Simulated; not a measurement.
Consider BN (F-43m), space group F-43m.

The structure is cubic, space group F-43m (No. 216). The conventional cell has a = 3.625 Å, b = 3.625 Å, c = 3.625 Å, α = 90.00°, β = 90.00°, γ = 90.00°. B has 4 N at 1.57 Å nearest. Nearest to N lie 4 B at 1.57 Å. Farther neighbours and most contacts between anions are not listed.

```
B N
1.0
     0.00000    1.81237    1.81237
     1.81237    0.00000    1.81237
     1.81237    1.81237    0.00000
B N
1 1
Direct
  0.00000 0.00000 0.00000
  0.75000 0.75000 0.75000
```

Computed with an electronic-structure code: DFT PBE, scalar-relativistic, plane waves, PAW. Settings: cutoff 420 eV, 10×10×10 k-mesh, fixed occupations.

Without the LO-TO term. Patterns of degenerate modes are one choice out of their space.

**Question.** Give the vibrational modes at Γ at this level of theory.

2 atoms give 6 modes, of which three are translations at zero and 3 are optical. In the optical mode the centre of mass rests, so B takes the share M(N)/(M(B) + M(N)) = 56 % of the kinetic energy. The highest mode in this list at Γ, 1026.5 cm⁻¹, has its largest share on B (56 % of the kinetic energy).

Without the LO-TO term. Modes at Γ, with each element's share of the kinetic energy:

```
mode  frequency (cm⁻¹)  symmetry  B %  N %
   1               0.0  acoustic   44   56
   2               0.0  acoustic   44   56
   3               0.0  acoustic   44   56
   4            1026.5        T2   56   44
   5            1026.5        T2   56   44
   6            1026.5        T2   56   44
```

Displacements in mode 5 (1026.5 cm⁻¹), the largest set to 1:
```
B1   0.00  1.00  0.00
N2   0.00 -0.77  0.00
```

Cost of the run (DFPT phonons, PBE, BN, 2 atoms, k-mesh 10×10×10, cutoff 420 eV): 0.86 s of wall time on 4 threads of Arm Neoverse V2, shared host.

[Logs are printed without paths, hosts, clocks, repeated set-up lines and the standing remarks that a program may print on its own settings, such as how far it seeks lower states.]

[Hosts, paths, dates, database ids (printed as entryN), source tags and the programs' standing remarks are cut or masked in the printed files.]
